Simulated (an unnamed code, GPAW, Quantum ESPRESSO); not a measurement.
# Bands by layer and vacuum level of trilayer P, part 6 of 8

Wanted: the bands by layer, the work function or ionisation potential, and valence spectra of trilayer P.

unnamed code, Quantum ESPRESSO 7.5 and GPAW 26.7.0; DFT, LDA, plane-wave PAW, default files, scalar-relativistic (the session's first sound run).

So far, work function, upper face (eV): step 3 (relaxation, LDA) 4.45; step 4 (bands by layer, LDA) 4.50; step 6 (Quantum ESPRESSO: planar potential) 4.51.

### Step 8. Quantum ESPRESSO: bands

Level of this step: DFT, LDA, plane waves, ultrasoft GBRV pseudopotentials, scalar-relativistic (Quantum ESPRESSO).

The bands are solved at chosen points on the fixed potential, and their plane-wave coefficients give each state's share by layer.

bands.in reads:

```
&control
  calculation = 'bands'
  prefix = 'pes'
  outdir = './tmp'
  pseudo_dir = './pp'
  verbosity = 'high'
/
&system
  ibrav = 0
  nat = 12
  ntyp = 1
  ecutwfc = 40.0
  ecutrho = 200.0
  occupations = 'smearing'
  nbnd = 42
  smearing = 'fd'
  degauss = 0.00147
/
&electrons
  conv_thr = 7.2e-08
  mixing_beta = 0.3
  electron_maxstep = 120
  mixing_mode = 'local-TF'
  diago_full_acc = .true.
/
ATOMIC_SPECIES
P 30.9738 p_lda_v1.5.uspp.F.UPF
CELL_PARAMETERS angstrom
 3.751818070 0.000000000 0.000000000
 0.000000000 3.345353492 0.000000000
 0.000000000 0.000000000 27.614768160
ATOMIC_POSITIONS crystal
P 0.444175499 -0.000000000 0.716969287
P 0.055824501 0.500000000 0.716969287
P 0.944986951 0.500000000 0.637527432
P 0.555013049 0.000000000 0.637527432
P 0.443857934 0.500000000 0.539854845
P 0.056142066 -0.000000000 0.539854845
P 0.943857934 -0.000000000 0.460145155
P 0.556142066 0.500000000 0.460145155
P 0.444986951 0.000000000 0.362472568
P 0.055013049 0.500000000 0.362472568
P 0.944175499 0.500000000 0.283030713
P 0.555824501 -0.000000000 0.283030713
K_POINTS crystal
36
 0.50000000 0.00000000 0.00000000 1
 0.43750000 0.00000000 0.00000000 1
 0.37500000 0.00000000 0.00000000 1
 0.31250000 0.00000000 0.00000000 1
 0.25000000 0.00000000 0.00000000 1
 0.18750000 0.00000000 0.00000000 1
 ! [... 28 more points ...]
 0.50000000 0.10000000 0.00000000 1
 0.50000000 0.05000000 0.00000000 1
```

Run with:

```console
$ OMP_NUM_THREADS=1 mpirun -n 4 pw.x -nk 4 -in bands.in > bands.out
```

The log of the run:

```text
[banner, memory and clock lines left out]
Program PWSCF v.7.5 starts

          URL

     Atomic positions and unit cell read from directory:
     ./tmp/pes.save/

     Message from routine setup:
     using ibrav=0 with symmetry is DISCOURAGED, use correct ibrav instead

     G-vector sticks info

     bravais-lattice index     =            0
     lattice parameter (alat)  =       7.0899  a.u.
     unit-cell volume          =    2338.9546 (a.u.)^3
     number of atoms/cell      =           12
     number of atomic types    =            1
     number of electrons       =        60.00
     number of Kohn-Sham states=           42
     kinetic-energy cutoff     =      40.0000  Ry
     charge density cutoff     =     200.0000  Ry
     Exchange-correlation=  SLA  PZ   NOGX NOGC
                           (   1   1   0   0   0   0   0)

     celldm(1)=   7.089909  celldm(2)=   0.000000  celldm(3)=   0.000000
     celldm(4)=   0.000000  celldm(5)=   0.000000  celldm(6)=   0.000000

     crystal axes: (cart. coord. in units of alat)
               a(1) = (   1.000000   0.000000   0.000000 )
               a(2) = (   0.000000   0.891662   0.000000 )
               a(3) = (   0.000000   0.000000   7.360370 )

     reciprocal axes: (cart. coord. in units 2 pi/alat)
               b(1) = (  1.000000  0.000000  0.000000 )
               b(2) = (  0.000000  1.121501  0.000000 )
               b(3) = (  0.000000  0.000000  0.135863 )

     PseudoPot. # 1 for P  read from file:
     ./pp/p_lda_v1.5.uspp.F.UPF
     Pseudo is Ultrasoft + core correction, Zval =  5.0
     Generated by new atomic code, or converted to UPF format
     Using radial grid of  903 points,  6 beta functions with:
                l(1) =   0
                l(2) =   0
                l(3) =   1
                l(4) =   1
                l(5) =   2
                l(6) =   2
     Q(r) pseudized with  8 coefficients,  rinner =    1.300   1.300   1.300
                                                       1.300   1.300

     atomic species   valence    mass     pseudopotential
     P                 5.00    30.97380     P ( 1.00)

      8 Sym. Ops., with inversion, found ( 4 have fractional translation)

                                    s                        frac. trans.

      isym =  1     identity

 cryst.   s( 1) = (     1          0          0      )
                  (     0          1          0      )
                  (     0          0          1      )

 cart.    s( 1) = (  1.0000000  0.0000000  0.0000000 )
                  (  0.0000000  1.0000000  0.0000000 )
                  (  0.0000000  0.0000000  1.0000000 )

      isym =  2     180 deg rotation - cart. axis [0,0,1]

 cryst.   s( 2) = (    -1          0          0      )    f =(  0.5000000 )
                  (     0         -1          0      )       (  0.5000000 )
                  (     0          0          1      )       (  0.0000000 )

 cart.    s( 2) = ( -1.0000000  0.0000000  0.0000000 )    f =(  0.5000000 )
                  (  0.0000000 -1.0000000  0.0000000 )       (  0.4458310 )
                  (  0.0000000  0.0000000  1.0000000 )       (  0.0000000 )

      isym =  3     180 deg rotation - cart. axis [0,1,0]

 cryst.   s( 3) = (    -1          0          0      )
                  (     0          1          0      )
                  (     0          0         -1      )

 cart.    s( 3) = ( -1.0000000  0.0000000  0.0000000 )
                  (  0.0000000  1.0000000  0.0000000 )
                  (  0.0000000  0.0000000 -1.0000000 )

      isym =  4     180 deg rotation - cart. axis [1,0,0]

 cryst.   s( 4) = (     1          0          0      )    f =( -0.5000000 )
                  (     0         -1          0      )       (  0.5000000 )
                  (     0          0         -1      )       (  0.0000000 )

 cart.    s( 4) = (  1.0000000  0.0000000  0.0000000 )    f =( -0.5000000 )
                  (  0.0000000 -1.0000000  0.0000000 )       (  0.4458310 )
                  (  0.0000000  0.0000000 -1.0000000 )       (  0.0000000 )

      isym =  5     inversion

 cryst.   s( 5) = (    -1          0          0      )
                  (     0         -1          0      )
                  (     0          0         -1      )

 cart.    s( 5) = ( -1.0000000  0.0000000  0.0000000 )
                  (  0.0000000 -1.0000000  0.0000000 )
                  (  0.0000000  0.0000000 -1.0000000 )

      isym =  6     inv. 180 deg rotation - cart. axis [0,0,1]

 cryst.   s( 6) = (     1          0          0      )    f =( -0.5000000 )
                  (     0          1          0      )       ( -0.5000000 )
                  (     0          0         -1      )       (  0.0000000 )

 cart.    s( 6) = (  1.0000000  0.0000000  0.0000000 )    f =( -0.5000000 )
                  (  0.0000000  1.0000000  0.0000000 )       ( -0.4458310 )
                  (  0.0000000  0.0000000 -1.0000000 )       (  0.0000000 )

      isym =  7     inv. 180 deg rotation - cart. axis [0,1,0]

 cryst.   s( 7) = (     1          0          0      )
                  (     0         -1          0      )
                  (     0          0          1      )

 cart.    s( 7) = (  1.0000000  0.0000000  0.0000000 )
                  (  0.0000000 -1.0000000  0.0000000 )
                  (  0.0000000  0.0000000  1.0000000 )

      isym =  8     inv. 180 deg rotation - cart. axis [1,0,0]

 cryst.   s( 8) = (    -1          0          0      )    f =(  0.5000000 )
                  (     0          1          0      )       ( -0.5000000 )
                  (     0          0          1      )       (  0.0000000 )

 cart.    s( 8) = ( -1.0000000  0.0000000  0.0000000 )    f =(  0.5000000 )
                  (  0.0000000  1.0000000  0.0000000 )       ( -0.4458310 )
                  (  0.0000000  0.0000000  1.0000000 )       (  0.0000000 )

   Cartesian axes

     site n.     atom                  positions (alat units)
         1        P      tau(   1) = (   0.4441755   0.0000000   5.2771590  )
         2        P      tau(   2) = (   0.0558245   0.4458310   5.2771590  )
         3        P      tau(   3) = (   0.9449870   0.4458310   4.6924376  )
         4        P      tau(   4) = (   0.5550130   0.0000000   4.6924376  )
         5        P      tau(   5) = (   0.4438579   0.4458310   3.9735313  )
         6        P      tau(   6) = (   0.0561421   0.0000000   3.9735313  )
         7        P      tau(   7) = (   0.9438579   0.0000000   3.3868385  )
         8        P      tau(   8) = (   0.5561421   0.4458310   3.3868385  )
         9        P      tau(   9) = (   0.4449870   0.0000000   2.6679321  )
        10        P      tau(  10) = (   0.0550130   0.4458310   2.6679321  )
[...]
k(    2) = (   0.4375000   0.0000000   0.0000000), wk =   0.0555556
        k(    3) = (   0.3750000   0.0000000   0.0000000), wk =   0.0555556
        k(    4) = (   0.3125000   0.0000000   0.0000000), wk =   0.0555556
        k(    5) = (   0.2500000   0.0000000   0.0000000), wk =   0.0555556
        k(    6) = (   0.1875000   0.0000000   0.0000000), wk =   0.0555556
        k(    7) = (   0.1250000   0.0000000   0.0000000), wk =   0.0555556
        k(    8) = (   0.0625000   0.0000000   0.0000000), wk =   0.0555556
        k(    9) = (   0.0000000   0.0000000   0.0000000), wk =   0.0555556
        k(   10) = (   0.0000000   0.0560751   0.0000000), wk =   0.0555556
        k(   11) = (   0.0000000   0.1121501   0.0000000), wk =   0.0555556
        k(   12) = (   0.0000000   0.1682252   0.0000000), wk =   0.0555556
        k(   13) = (   0.0000000   0.2243002   0.0000000), wk =   0.0555556
        k(   14) = (   0.0000000   0.2803753   0.0000000), wk =   0.0555556
        k(   15) = (   0.0000000   0.3364504   0.0000000), wk =   0.0555556
        k(   16) = (   0.0000000   0.3925254   0.0000000), wk =   0.0555556
[...]
cryst. coord.
[...]
k(   29) = (   0.5000000   0.4000000   0.0000000), wk =   0.0555556
        k(   30) = (   0.5000000   0.3500000   0.0000000), wk =   0.0555556
        k(   31) = (   0.5000000   0.3000000   0.0000000), wk =   0.0555556
        k(   32) = (   0.5000000   0.2500000   0.0000000), wk =   0.0555556
        k(   33) = (   0.5000000   0.2000000   0.0000000), wk =   0.0555556
        k(   34) = (   0.5000000   0.1500000   0.0000000), wk =   0.0555556
        k(   35) = (   0.5000000   0.1000000   0.0000000), wk =   0.0555556
        k(   36) = (   0.5000000   0.0500000   0.0000000), wk =   0.0555556

     Dense  grid:   111677 G-vectors     FFT dimensions: (  32,  30, 240)

     Smooth grid:    79971 G-vectors     FFT dimensions: (  30,  30, 216)

     The potential is recalculated from file :
     ./tmp/pes.save/charge-density

     negative rho (up, down):  3.314E-04 0.000E+00
     Starting wfcs are   48 randomized atomic wfcs

     Band Structure Calculation
     Davidson diagonalization with overlap

     Computing kpt #:     1  of     9 on this pool

     Computing kpt #:     2  of     9 on this pool

     Computing kpt #:     3  of     9 on this pool

     Computing kpt #:     4  of     9 on this pool

     Computing kpt #:     5  of     9 on this pool

     Computing kpt #:     6  of     9 on this pool

     Computing kpt #:     7  of     9 on this pool

     Computing kpt #:     8  of     9 on this pool
     c_bands:  1 eigenvalues not converged

     Computing kpt #:     9  of     9 on this pool

     ethr =  1.20E-10,  avg # of iterations = 90.1

     End of band structure calculation

          k = 0.5000 0.0000 0.0000 (  9986 PWs)   bands (ev):

   -11.2265 -11.2265 -11.0588 -11.0588 -10.9305 -10.9305  -7.2467  -7.2467
    -6.6305  -6.6305  -6.0460  -6.0460  -2.0800  -2.0800  -0.8776  -0.8776
    -0.0572  -0.0572   0.0597   0.0597   0.1547   0.1547   0.3953   0.3953
     2.3787   2.3787   2.6203   2.6203   2.7858   2.7858   4.4750   4.4750
     4.5547   4.5547   4.6905   4.6905   4.9120   4.9120   4.9184   4.9184
     5.2123   5.2123

          k = 0.4375 0.0000 0.0000 (  9980 PWs)   bands (ev):

   -11.6806 -11.4777 -11.3343 -10.7587 -10.6139 -10.5893  -7.5444  -7.0267
    -6.7482  -6.4768  -6.1121  -5.5489  -2.5321  -1.5980  -1.2882  -0.4340
    -0.3928  -0.2248  -0.1402   0.0365   0.2343   0.3580   0.3632   0.6909
     1.9242   2.0924   2.2260   2.9288   3.1758   3.3592   4.1245   4.2924
     4.4355   4.6773   4.6960   4.7045   4.9202   4.9248   4.9629   5.0229
     5.3129   5.5966

          k = 0.3750 0.0000 0.0000 (  9994 PWs)   bands (ev):

   -12.0965 -11.8780 -11.7095 -10.4071 -10.2528 -10.2427  -7.6070  -7.2051
    -6.7350  -6.1753  -5.5356  -4.9903  -2.9044  -1.7172  -1.0377  -0.7233
    -0.5349  -0.4181  -0.3476  -0.0093   0.3854   0.5590   0.5782   0.6696
     1.6669   1.7017   1.7989   3.4562   3.6637   3.7880   3.8067   4.0018
     4.3803   4.5272   4.6257   4.7018   4.8536   4.8664   5.2249   5.3784
     5.8027   6.1140

          k = 0.3125 0.0000 0.0000 (  9998 PWs)   bands (ev):

   -12.4605 -12.2323 -12.0489 -10.3226  -9.9966  -9.8866  -7.3896  -7.1532
[...]
6.0196   6.0803

          k = 0.2500 0.0000 0.0000 ( 10028 PWs)   bands (ev):

[...]
5.4891   6.3066

          k = 0.1875 0.0000 0.0000 ( 10034 PWs)   bands (ev):

[...]
5.9878   6.0066

          k = 0.1250 0.0000 0.0000 ( 10031 PWs)   bands (ev):

[...]
6.5604   6.6669

          k = 0.0625 0.0000 0.0000 ( 10045 PWs)   bands (ev):

[...]
7.1581   7.1647

          k = 0.0000 0.0000 0.0000 ( 10043 PWs)   bands (ev):

[...]
7.1686   7.2442

          k = 0.0000 0.0561 0.0000 ( 10047 PWs)   bands (ev):

[...]
7.0524   7.2193

          k = 0.0000 0.1122 0.0000 ( 10051 PWs)   bands (ev):

[...]
6.6715   6.9237

          k = 0.0000 0.1682 0.0000 ( 10013 PWs)   bands (ev):

[...]
6.5514   6.5622

          k = 0.0000 0.2243 0.0000 (  9987 PWs)   bands (ev):

[...]
6.4019   6.6644

          k = 0.0000 0.2804 0.0000 (  9987 PWs)   bands (ev):

[...]
6.9796   6.9973

          k = 0.0000 0.3365 0.0000 (  9959 PWs)   bands (ev):

[...]
6.3257   6.5862

          k = 0.0000 0.3925 0.0000 (  9947 PWs)   bands (ev):

[...]
k = 0.5000 0.4486 0.0000 ( 10014 PWs)   bands (ev):

[...]
8.7044   8.7044

          k = 0.5000 0.3925 0.0000 (  9996 PWs)   bands (ev):

[...]
8.5201   8.5201

          k = 0.5000 0.3365 0.0000 ( 10022 PWs)   bands (ev):

[...]
7.9999   7.9999

          k = 0.5000 0.2804 0.0000 ( 10022 PWs)   bands (ev):

[...]
7.4281   7.4281

          k = 0.5000 0.2243 0.0000 ( 10032 PWs)   bands (ev):

[...]
7.3327   7.3327

          k = 0.5000 0.1682 0.0000 ( 10028 PWs)   bands (ev):

[...]
6.9322   6.9322

          k = 0.5000 0.1122 0.0000 ( 10024 PWs)   bands (ev):

[...]
-1.0450  -1.0450  -0.8631  -0.8631  -0.6012  -0.6012   0.5047   0.5047
     2.3276   2.3276   2.6183   2.6183   2.7547   2.7547   4.5258   4.5258
     4.5893   4.5893   4.7109   4.7109   4.8784   4.8784   5.8465   5.8465
     6.2160   6.2160

          k = 0.5000 0.0561 0.0000 (  9976 PWs)   bands (ev):

   -11.1986 -11.1986 -11.0310 -11.0310 -10.9030 -10.9030  -7.2227  -7.2227
    -6.6078  -6.6078  -6.0253  -6.0253  -2.0656  -2.0656  -0.8946  -0.8946
    -0.4084  -0.4084  -0.2498  -0.2498  -0.1563  -0.1563   0.4561   0.4561
     2.5958   2.5958   2.7616   2.7616   2.8096   2.8096   4.1506   4.1506
     4.4322   4.4322   4.5198   4.5198   4.9873   4.9873   5.4109   5.4109
     5.4693   5.4693

     XML data file, pseudopotentials, collected wavefunctions

```

Hardware: 4 MPI ranks of Intel Xeon Platinum 8488C (Sapphire Rapids), shared host.

A(k,E), total over k along the path and E. Zero: Fermi level.

Ten even steps from '_' (0.0 eV⁻¹) to '@' (12.0 eV⁻¹), each cell a mean:
```
%%##==++**==..::....--::::::====++====--..++----++++==++++----::::::----%%
@@##****..--..__....::____--==::==**----..==______......________..::@@**@@
..----......====::--........::==--==++--++____________________________==..
____++==____..::--::..______::::::--**----________________________________
__--..::==....----::::::__......::::..::__________________________________
++..____::....____..::--==__________________________________________++##++
==::____..++::--::::..__..--..____________________________________--==::==
__--::....::--____________..::::________________________________----______
____::::....--__________....==++==--::====--..______________..::----______
______..::....--..__..::--==++**##****++++--::----::....----::..::________
::--++==--::::++==**++++====::..--++**____==------==**++--------==--::::::
%%++::--........++----::..________--++**____--::::--..--..__..**..____::%%
::++==..--______::______________--::__--++____..________::--++....__..%%::
::..--**--==..::..--________..==..::--__==++..____________--::::::--**--::
........==++++==::::==__..--==--==------__--++--________......____..**....
__....____::%%++==++++####**++--::--..--==__------______::::::----++..____
--____........--====++++::::..__..__--------__------__------______**------
__..______..____......--::__....__..____::++::__--==**----______++________
____..__..____..________::::____..________..**--..------______::==________
____________::..........::::....____________..**++++--==::..::**__________
__________::______________::::________________..--==**------++..__________
________::::....____..........________________________----==::____________
```
Columns: k along the path (Å⁻¹) from 0 to 3.55 (not evenly spaced); rows upwards: E (eV) from -7.7 to 1.89.

Peaks of A(k,E) at the labelled points: for each region the eleven nearest the zero at most, each over 6 % of that point's highest, and the highest may be left out; weight and spread sum the levels within three half widths or 0.3 eV, so near peaks share levels. Peaks of the spectral function, the first 40 of 110 rows:

| point | weight on | E (eV) | A (1/eV) | weight near the peak | rms spread of levels (eV) |
| --- | --- | --- | --- | --- | --- |
| X | total | -5.38 | 7.946 | 2 | 0 |
| X | total | -4.16 | 8.141 | 2 | 0 |
| X | total | -3.22 | 14.4 | 6 | 0.087 |
| X | total | -2.9 | 9.525 | 4 | 0.12 |
| X | total | -0.9 | 9.056 | 4 | 0.121 |
| X | total | -0.66 | 10.33 | 6 | 0.167 |
| X | total | -0.52 | 9.872 | 4 | 0.083 |
| X | total | 1.24 | 15.08 | 6 | 0.089 |
| X | total | 1.4 | 12.99 | 10 | 0.181 |
| X | total | 1.62 | 17.98 | 6 | 0.106 |
| X | total | 1.92 | 9.467 | 6 | 0.14 |
| X | top | -5.38 | 2.094 | 0.525 | 0 |
| X | top | -4.16 | 3.67 | 0.912 | 0 |
| X | top | -3.16 | 5.663 | 2.579 | 0.14 |
| X | top | -2.9 | 2.92 | 1.499 | 0.117 |
| X | top | -0.9 | 2.407 | 1.435 | 0.114 |
| X | top | -0.66 | 4.407 | 1.997 | 0.147 |
| X | top | -0.52 | 3.112 | 1.515 | 0.08 |
| X | top | 1.22 | 3.899 | 1.511 | 0.091 |
| X | top | 1.4 | 3.624 | 3.382 | 0.182 |
| X | top | 1.62 | 7.979 | 2.37 | 0.092 |
| X | top | 1.92 | 3.119 | 2.5 | 0.129 |
| X | middle | -5.38 | 3.758 | 0.951 | 0 |
| X | middle | -4.16 | 0.801 | 0.176 | 0 |
| X | middle | -3.34 | 6.819 | 1.999 | 0.065 |
| X | middle | -2.9 | 3.685 | 1.002 | 0.088 |
| X | middle | -0.92 | 4.279 | 1.131 | 0.067 |
| X | middle | -0.5 | 3.723 | 0.969 | 0.049 |
| X | middle | 1.26 | 7.335 | 2.978 | 0.087 |
| X | middle | 1.38 | 5.86 | 3.236 | 0.124 |
| X | middle | 1.92 | 3.23 | 1 | 0.13 |
| Γ | total | -3.12 | 11.67 | 3 | 0.023 |
| Γ | total | -2.74 | 8.48 | 3 | 0.132 |
| Γ | total | -2.46 | 4.863 | 2 | 0.129 |
| Γ | total | -0.84 | 7.965 | 2 | 0.012 |
| Γ | total | 0 | 7.8 | 2 | 0.02 |
| Γ | total | 0.5 | 8.798 | 3 | 0.1 |
| Γ | total | 0.7 | 5.388 | 3 | 0.1 |
| Γ | total | 1.06 | 4.523 | 1 | 0 |
| Γ | total | 1.64 | 4.404 | 1 | 0 |

Levels are drawn here with a half width of 0.08 eV, so heights of A(k,E) don't compare between steps with other widths.

(Part 6 of 8 ends here.)

[Logs are printed without paths, hosts, clocks, repeated set-up lines and the standing remarks that a program may print on its own settings, such as how far it seeks lower states.]

[Hosts, paths, dates, database ids (printed as entryN), source tags and the programs' standing remarks are cut or masked in the printed files.]

[Maps of the electrostatic potential energy from the unnamed code leave out the sawtooth potential of an applied field or a dipole correction, so their vacuum need not be flat; work functions include it.]
